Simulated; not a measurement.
# Angle-resolved view of the (100) face of CsCl-type TiFe (8-atom slab), part 3 of 5

Aim: the bands that angle-resolved photoemission would see on the (100) face of CsCl-type TiFe (8-atom slab), and the vacuum level.

DFT, PBEsol, plane-wave PAW, default files, scalar-relativistic.

So far, work function, upper face (eV): step 3 (relaxing the atoms) 4.28.

## 4. Layer-resolved bands, DOS and potential

This is the main run. States are solved along the surface zone's path and weighed by where they lie along the normal, since photoemission sees the top layers.

input.yaml

```yaml
crystal:
  lattice:
    - [2.976, 0.0, 0.0]
    - [0.0, 2.976, 0.0]
    - [0.0, 0.0, 23.416]
  atoms:
    - { symbol: Fe, position: [1.0, 1.0, 0.7035955358], spin: 3.0 }
    - { symbol: Ti, position: [0.5, 0.5, 0.6523234518], spin: 1.0 }
    - { symbol: Fe, position: [1.0, 1.0, 0.5866868785], spin: 3.0 }
    - { symbol: Ti, position: [0.5, 0.5, 0.5282401419], spin: 1.0 }
    - { symbol: Fe, position: [1.0, 1.0, 0.4646358181], spin: 3.0 }
    - { symbol: Ti, position: [0.5, 0.5, 0.40468056], spin: 1.0 }
    - { symbol: Fe, position: [1.0, 1.0, 0.341134267], spin: 3.0 }
    - { symbol: Ti, position: [0.5, 0.5, 0.277587974], spin: 1.0 }
magnetization:
  spin_polarized: true
kpoints:
  mp_grid: { grid: [12, 12, 1] }
scf:
  occupations: { method: fermi_dirac, width: 0.05 }
  n_extra_bands: 8
hamiltonian:
  xc: pbesol
  pseudopotentials: { kind: paw }
output:
  forces: true
  write_potential: true
  volumetric_format: []
  dos:
    projected: true
    de: 0.05
    e_range: [-30, 12]
    method: { smearing: { sigma: 0.15, scheme: gaussian } }
  eigenstates:
    kpoints:
      - [0.5, 0.5, 0.0]
      - [0.475, 0.475, 0.0]
      - [0.45, 0.45, 0.0]
      - [0.425, 0.425, 0.0]
      - [0.4, 0.4, 0.0]
      - [0.375, 0.375, 0.0]
      # [... 40 more points ...]
      - [0.5, 0.42857143, 0.0]
      - [0.5, 0.46428571, 0.0]
    e_range: [-8.0, 4.0]
    unfold:
      supercell_matrix: [[1, 0, 0], [0, 1, 0], [0, 0, 1]]
      layers:
        axis: 3
        edges: [0.106765, 0.372907, 0.406501, 0.574682, 0.619505, 0.874418]
efield:
  axis: 3
  dipole_correction: true
```

Command:

```console
> dft run input.yaml --threads 4 --pin off --max-ram 14336MiB --backend cpu --events-out ev --progress --plain --runs-dir out
```

Numbers of over 12 decimals in the logs are rounded to 6 here.

The log of the run:

```text
[...]
Crystal: 8 atoms, lattice volume = 207.386 Å³
Basis set: ecut = 420 eV, 3923 PW (Γ), exchange–correlation on 40×40×320 points (8 copies of the dense FFT grid, shifted against one another)
Bands: 64, of which v1, the nominal top of the filled ones, is band 56 counted from 1 (55 counted from 0)
Symmetry: 8 space group operations
k-points: 28 of 144
[...]
Starting moments: Σ|m| = 16 μB on 8 of 8 sites
[...]
SCF iter   1: F=—  HF=-27691.682623 eV  |F-HF|=—  |Δ(HF+E_count)|=         —  Δρ=1.07e-1 (↑1.07e-1 ↓8.12e-2)  dr2=7.39e1  dr2_m=1.47e1  M=4.312 μB ∫|m|=6.948 μB  β_m=0.41  ethr=3.10e-3  p=0.000 e·Å  D=6.07e-8 V/Å  ΔV_dip=-0.00 eV  dr2_dipole=9.85e0  V_vac-E_F(+/−)=7.94/7.94 eV  ⟨swp⟩=5.5  Hψ=16063  notcnv=0
[...]
SCF iter  59: F=-27690.898362 eV  HF=-27690.898362 eV  |F-HF|=6.11e-8  |Δ(HF+E_count)|=   3.94e-9  Δρ=1.58e-6 (↑1.58e-6 ↓1.19e-6)  dr2=4.39e-8  dr2_m=5.82e-10  M=0.268 μB ∫|m|=3.279 μB  ethr=9.59e-12  p=-0.019 e·Å  D=-1.69e-2 V/Å  ΔV_dip=0.40 eV  dr2_dipole=1.84e-8  V_vac-E_F(+/−)=4.27/3.87 eV  ⟨swp⟩=7.9  Hψ=24422  notcnv=0
[...]
SCF 1 converged in 59 iterations: F = -27690.898362 eV  dr2 = 4.39e-8
[...]
SCF iter   1: F=—  HF=-27690.898362 eV  |F-HF|=—  |Δ(HF+E_count)|=         —  Δρ=1.58e-6 (↑1.58e-6 ↓1.19e-6)  dr2=4.39e-8  dr2_m=5.82e-10  M=0.268 μB ∫|m|=3.279 μB  ethr=3.92e-11  p=-0.019 e·Å  D=-1.69e-2 V/Å  ΔV_dip=0.40 eV  dr2_dipole=1.84e-8  V_vac-E_F(+/−)=4.27/3.87 eV  ⟨swp⟩=1.0  Hψ=17026  notcnv=0
efield: sawtooth ramp at fractional position 0.9406 (kept from the solve that this one continues, or follows in the run), width 0.1000; the density the first Hamiltonian is built on has a dipole p = -0.019 e·Å; the dipole correction subtracts the counter field D = -1.69e-2 V/Å, which shifts the + side's vacuum level by +0.40 eV against the − side's; the planar-averaged density in the ramp window peaks in size at 6.3e-5 e/Å³
[...]
SCF iter   2: F=—  HF=-27697.466414 eV  |F-HF|=—  |Δ(HF+E_count)|=    6.57e0  Δρ=1.25e-1 (↑9.46e-2 ↓1.25e-1)  dr2=9.21e2  dr2_m=1.62e0  M=0.722 μB ∫|m|=2.944 μB  ethr=8.93e-7  p=0.058 e·Å  D=5.10e-2 V/Å  ΔV_dip=-1.19 eV  dr2_dipole=5.04e2  V_vac-E_F(+/−)=2.32/3.52 eV  ⟨swp⟩=3.0  Hψ=29579  notcnv=0
[...]
SCF iter   4: F=—  HF=-27690.898434 eV  |F-HF|=—  |Δ(HF+E_count)|=   1.46e-2  Δρ=5.43e-4 (↑1.59e-4 ↓5.43e-4)  dr2=1.08e-2  dr2_m=1.04e-4  M=0.271 μB ∫|m|=3.337 μB  ethr=8.93e-7  p=-0.020 e·Å  D=-1.77e-2 V/Å  ΔV_dip=0.42 eV  dr2_dipole=6.91e-3  V_vac-E_F(+/−)=4.27/3.85 eV  ⟨swp⟩=1.1  Hψ=9692  notcnv=0
[...]
an SCF along what the orbitals of the run's state read of its open shells (or to have them read: on a GPU, or by another smearing), with the run's symmetry operations kept, reached no lower state that the run goes on to. This is no proof of a minimum
at 5 of the mixer's solves, the last at iteration 19, it left a direction of its history that read negative out of its fit and stepped the other way along it
WARN: the starting moments were not kept: 2 of 8 ended reversed and 1 kept their direction, counting a site from 0.1 μB. The largest reversed, site 7 (counted from 0, in the order of the report's site_moments_mub), started with +1.0 μB and closes at -5.3e-1 μB in its sphere. The net magnetisation is 2.6e-1 μB in size, at most 0.1 of the 16 μB that the starting moments add up to as vectors. The SCF closed on another m [...]
[...]
SCF converged after 59 iterations
an eigenvalue changed by more than its tolerance at an iteration that met the thresholds in force, so the SCF went on 2 times, its first undamped step at iteration 54: the last check found none over its tolerance
Magnetization: 0.2681 μB (56.1341 up, 55.8659 down)
Absolute magnetization: 3.2923 μB (∫|ρ↑−ρ↓|, with the PAW one-centre terms)
[...]
Per-site moments (μB) at R_I (Å): [(1.542252, 0.999383), (-0.322671, 0.999383), (0.021247, 1.035476), (-0.045259, 1.035476), (0.032269, 1.043491), (-0.020744, 1.043491), (0.056733, 1.063133), (-0.526066, 1.063133)]
Free energy (F): -27690.898362 eV
[...]
Internal energy: -27690.834619 eV  (E = F + TS)
E sigma→0 (E₀):  -27690.866490 eV
Entropy (-TS):   -0.063743 eV (-7.968 meV/atom)
Fermi energy:    6.672362 eV
Dipole field:    D = -0.017126 V/Å  (p = -0.019628 e·Å, saw-weighted, corrected)
Work function:   Φ+ = 4.2672 eV   Φ− = 3.8657 eV
[...]
--- Forces (eV/Å), atoms counted from 1 ---
  atom   1  Fe    -0.00000000     0.00000000    -0.02294602
  atom   2  Ti     0.00000000     0.00000000     0.01732312
  atom   3  Fe     0.00000000    -0.00000000     0.00372634
  atom   4  Ti     0.00000000    -0.00000000     0.00611432
  atom   5  Fe     0.00000000    -0.00000000     0.00493973
  atom   6  Ti    -0.00000000     0.00000000    -0.29498412
  atom   7  Fe    -0.00000000    -0.00000000    -0.77927875
  atom   8  Ti     0.00000000    -0.00000000     1.06515546
  max |Σ_I F_I| component: 5.01e-5 eV/Å
--- Band table (eV; the first three rows and the last of 56) ---
  k-point 0 ↑: bands = [... 52 lower, 5.8776, 5.8776, 5.9361, 5.9786, 6.2273, 6.3722, 6.9565, 7.0789, ... 4 higher]
  k-point 1 ↑: bands = [... 52 lower, 5.8572, 5.9256, 6.0089, 6.0788, 6.1172, 6.5529, 6.9333, 7.1918, ... 4 higher]
  k-point 2 ↑: bands = [... 52 lower, 5.7578, 5.8194, 5.9826, 6.0558, 6.4603, 6.7809, 7.0124, 7.4624, ... 4 higher]
  k-point 27 ↓: bands = [... 52 lower, 6.6417, 6.6654, 6.6654, 6.7855, 6.8563, 7.0174, 7.1234, 7.1524, ... 4 higher]
```

The job ended after 5 min (4 threads of Arm Neoverse V1, shared host; peak memory 2.1 GiB; 20 min of CPU time).

Numbers from this step:

| Item | Value |
| --- | --- |
| free energy | -27690.8984 eV |
| energy at zero smearing | -27690.8665 eV |
| smearing term TS | 0.06374 eV |
| Fermi energy | 6.672 eV |
| magnetization | 0.2681 μB |
| absolute magnetization | 3.292 μB |
| site moments | 1.542, -0.3227, 0.02125, -0.04526, 0.03227, -0.02074, 0.05673, -0.5261 μB |
| zero of energy | Fermi level |
| share of occupied states in no projected shell | 0.0258 of the occupied states in the window |
| DOS at the Fermi level | 7.724 states/eV/cell |
| work function, upper face | 4.265 eV |
| work function, lower face | 3.867 eV |

A(k,E), total, spin up over k along the path and E. Zero: Fermi level.

Ten even steps from '_' (0.0 eV⁻¹) to '@' (15.5 eV⁻¹), each cell a mean:
```
..::--====----::........__....::::::--======++========--::..
++++==--::......::::::::::::::::::::::::--====**++++====++++
++--____________..............::::....::::::::..::::..::--++
----::__________..::----------::..::::--------::::::::::----
--::--::......::--++**%%@@%%##++++======::::--------::--::--
..::--++++==++**##%%##******####**++========------==++--::..
****##%%%%####**==--::..__..::--++**++============++++++****
@@@@%%%%@@@@++--::..............::----++++****########%%@@@@
======++++**##++--::................::::::::::--==++++++====
....::::--::--++++====----------------::......::------::....
::::::::........--================------------====--::::::::
....____..__..__....::::--::::........::--====--::..........
............__..____..........______..::--::::..______......
____________..__..______________........____________________
____________..____..__________..____..______________________
______________________......______..________________________
____________________________________________________________
____________________..______..______________________________
______________________......________________________________
____________________..______..______________________________
______________________......________________________________
____________________________________________________________
```
Columns: k along the path (Å⁻¹) from 0 to 3.60; rows upwards: E (eV) from -7.7 to 0.876.

A(k,E), total, spin dn over k along the path and E. Zero: Fermi level.

Values in eV⁻¹, 12 rows by 16 columns, each cell a mean:
```
 6.0  7.5  6.5  4.1  3.3  4.2  4.7  4.5  3.7  4.2  5.4  6.6  6.8  7.5  6.5  5.8
 5.3  2.6  3.0  4.4  6.0  6.0  5.2  5.4  5.5  5.2  6.3  6.7  7.1  4.8  3.8  5.3
 4.9  5.6  3.9  4.0  5.9  9.7 11.9 11.2  8.9  8.3  7.5  6.2  4.9  5.3  5.8  4.9
 8.4 10.0 10.9 10.0  7.3  3.4  1.8  2.5  5.3  6.6  6.2  6.5  7.1  8.2  8.9  8.4
 8.2  8.1  9.3  8.4  4.7  3.1  2.6  2.7  2.8  3.1  3.8  4.0  5.8  7.4  8.2  8.2
 3.3  3.6  3.2  3.4  5.8  5.6  4.9  5.2  6.1  5.2  4.3  3.7  4.5  5.3  4.0  3.3
 2.2  1.8  1.7  1.4  1.2  2.7  3.4  3.1  1.9  1.8  3.4  5.3  4.1  2.0  1.8  2.2
 0.3  0.2  0.9  1.4  1.2  0.5  0.6  0.5  1.0  1.8  2.1  0.7  0.3  0.2  0.2  0.3
 0.1  0.1  0.1  1.1  1.1  1.2  1.3  1.3  1.0  1.5  0.3  0.1  0.1  0.1  0.1  0.1
 0.0  0.0  0.1  0.2  1.4  1.1  0.4  0.8  1.4  0.6  0.1  0.1  0.1  0.0  0.0  0.0
 0.0  0.0  0.0  0.0  0.4  1.3  1.3  1.3  0.9  0.1  0.0  0.0  0.0  0.0  0.0  0.0
 0.0  0.0  0.0  0.0  0.1  0.3  1.1  0.6  0.1  0.0  0.0  0.0  0.0  0.0  0.0  0.0
```
Columns: k along the path (Å⁻¹) from 0 to 3.60; rows upwards: E (eV) from -7.7 to 0.876.

A(k,E), top over k along the path and E. Zero: Fermi level.

Ten even steps from '_' (0.0 eV⁻¹) to '@' (6.5 eV⁻¹), each cell a mean:
```
..::==::........::----......----......::--++==--::==**--::..
..::====----::::::::--##%%##--::::::....::::--++**++::::::..
--....::--==++**######**++**##%%**------------==++++--::::--
****--........::::::==--::--==::--==++++++++==----==++==++**
++**%%##==----::::--==++**++==--==++++==--------::::==%%##++
++++**%%@@%%######****######++++++++====++++++====****==++++
++++****##%%##++====--......--**************++++****##**++++
%%######%%**++**==::::........::--====++++++++**++****####%%
--======++####++==------::::--::::::::::::::--==******====--
........::::--==++==----------==--------------====--::......
::::::::......::----============------==++++====::::::::::::
..______..__..__..::::::::::::::::----------::::......____..
....______..__..____............______........____________..
____________..__..______________........____________________
______________..__..__________..____..______________________
____________________..........____..________________________
________________..______________..__________________________
__________________....______....____________________________
______________________......________________________________
____________________________________________________________
____________________________________________________________
____________________________________________________________
```
Columns: k along the path (Å⁻¹) from 0 to 3.60; rows upwards: E (eV) from -7.7 to 0.876.

A(k,E), middle over k along the path and E. Zero: Fermi level.

Values in eV⁻¹, 12 rows by 16 columns, each cell a mean:
```
4.4 4.7 3.2 1.3 1.2 1.9 1.8 1.9 2.0 2.5 3.6 4.2 4.6 4.4 4.6 4.3
4.0 1.1 0.5 0.5 0.9 1.2 1.7 1.3 1.1 1.5 2.6 3.3 2.7 1.4 1.9 4.0
2.0 2.9 1.6 2.3 4.4 7.3 8.4 8.1 6.2 5.6 5.0 4.0 3.8 4.2 3.1 2.0
6.1 7.8 8.7 7.2 5.1 2.2 1.0 1.5 3.7 4.7 3.8 3.7 4.0 5.6 6.8 6.1
6.5 6.0 6.0 5.5 2.8 1.7 1.3 1.5 1.6 1.7 2.9 3.1 3.9 4.4 5.9 6.6
1.7 2.2 2.7 2.9 4.3 3.8 3.1 3.4 4.3 3.7 2.5 2.0 3.3 4.3 2.5 1.8
2.0 1.7 1.1 1.0 0.9 2.1 3.0 2.6 1.4 1.3 2.8 4.7 3.6 2.0 1.7 2.0
0.3 0.2 0.9 0.9 0.8 0.4 0.4 0.3 0.8 1.3 1.7 0.6 0.2 0.1 0.2 0.3
0.1 0.1 0.1 1.0 0.5 0.7 0.9 0.8 0.5 1.1 0.3 0.1 0.1 0.1 0.1 0.1
0.0 0.0 0.0 0.2 1.1 0.4 0.2 0.4 0.9 0.6 0.1 0.0 0.0 0.0 0.0 0.0
0.0 0.0 0.0 0.0 0.4 1.3 0.6 1.0 0.9 0.1 0.0 0.0 0.0 0.0 0.0 0.0
0.0 0.0 0.0 0.0 0.0 0.3 1.1 0.6 0.1 0.0 0.0 0.0 0.0 0.0 0.0 0.0
```
Columns: k along the path (Å⁻¹) from 0 to 3.60; rows upwards: E (eV) from -7.7 to 0.876.

A(k,E), bottom over k along the path and E. Zero: Fermi level.

Ten even steps from '_' (0.0 eV⁻¹) to '@' (9.1 eV⁻¹), each cell a mean:
```
__..::==**####**--::::......::------==================::..__
==++**++++==--::------------::----------====++******++++++==
**==..____..::------::......::--::::::----====++==--::--==**
__..____________..--==++++++==--::::----------::::____....__
::....______....::==**##%%##**++======--------::::::....::::
..::----::::--==++##****++**######**++====----------==--::..
====++****++****==::..________..::==============------======
######%%@@@@**::..______________....::----====++****########
==========++**++--....______..............::::--==++++++++==
::::::::::..::--++==--::::::----------------::....::--::::::
::::::::....__....--============----::........::----::::::::
..______..__..____......::......________..::::--::________..
__________..__..______......________..::::::..______________
____________..__..________________......____________________
__________________..__________..____..______________________
____________________..........____..________________________
________________________________..__________________________
__________________..__________..____________________________
______________________......________________________________
____________________________________________________________
____________________________________________________________
____________________________________________________________
```
Columns: k along the path (Å⁻¹) from 0 to 3.60; rows upwards: E (eV) from -7.7 to 0.876.

(Continued in part 4 of 5.)

[Logs are printed without paths, hosts, clocks, repeated set-up lines and the standing remarks that a program may print on its own settings, such as how far it seeks lower states.]

[Hosts, paths, dates, database ids (printed as entryN), source tags and the programs' standing remarks are cut or masked in the printed files.]

[Maps of the electrostatic potential energy from the program leave out the sawtooth potential of an applied field or a dipole correction, so their vacuum need not be flat; work functions include it.]
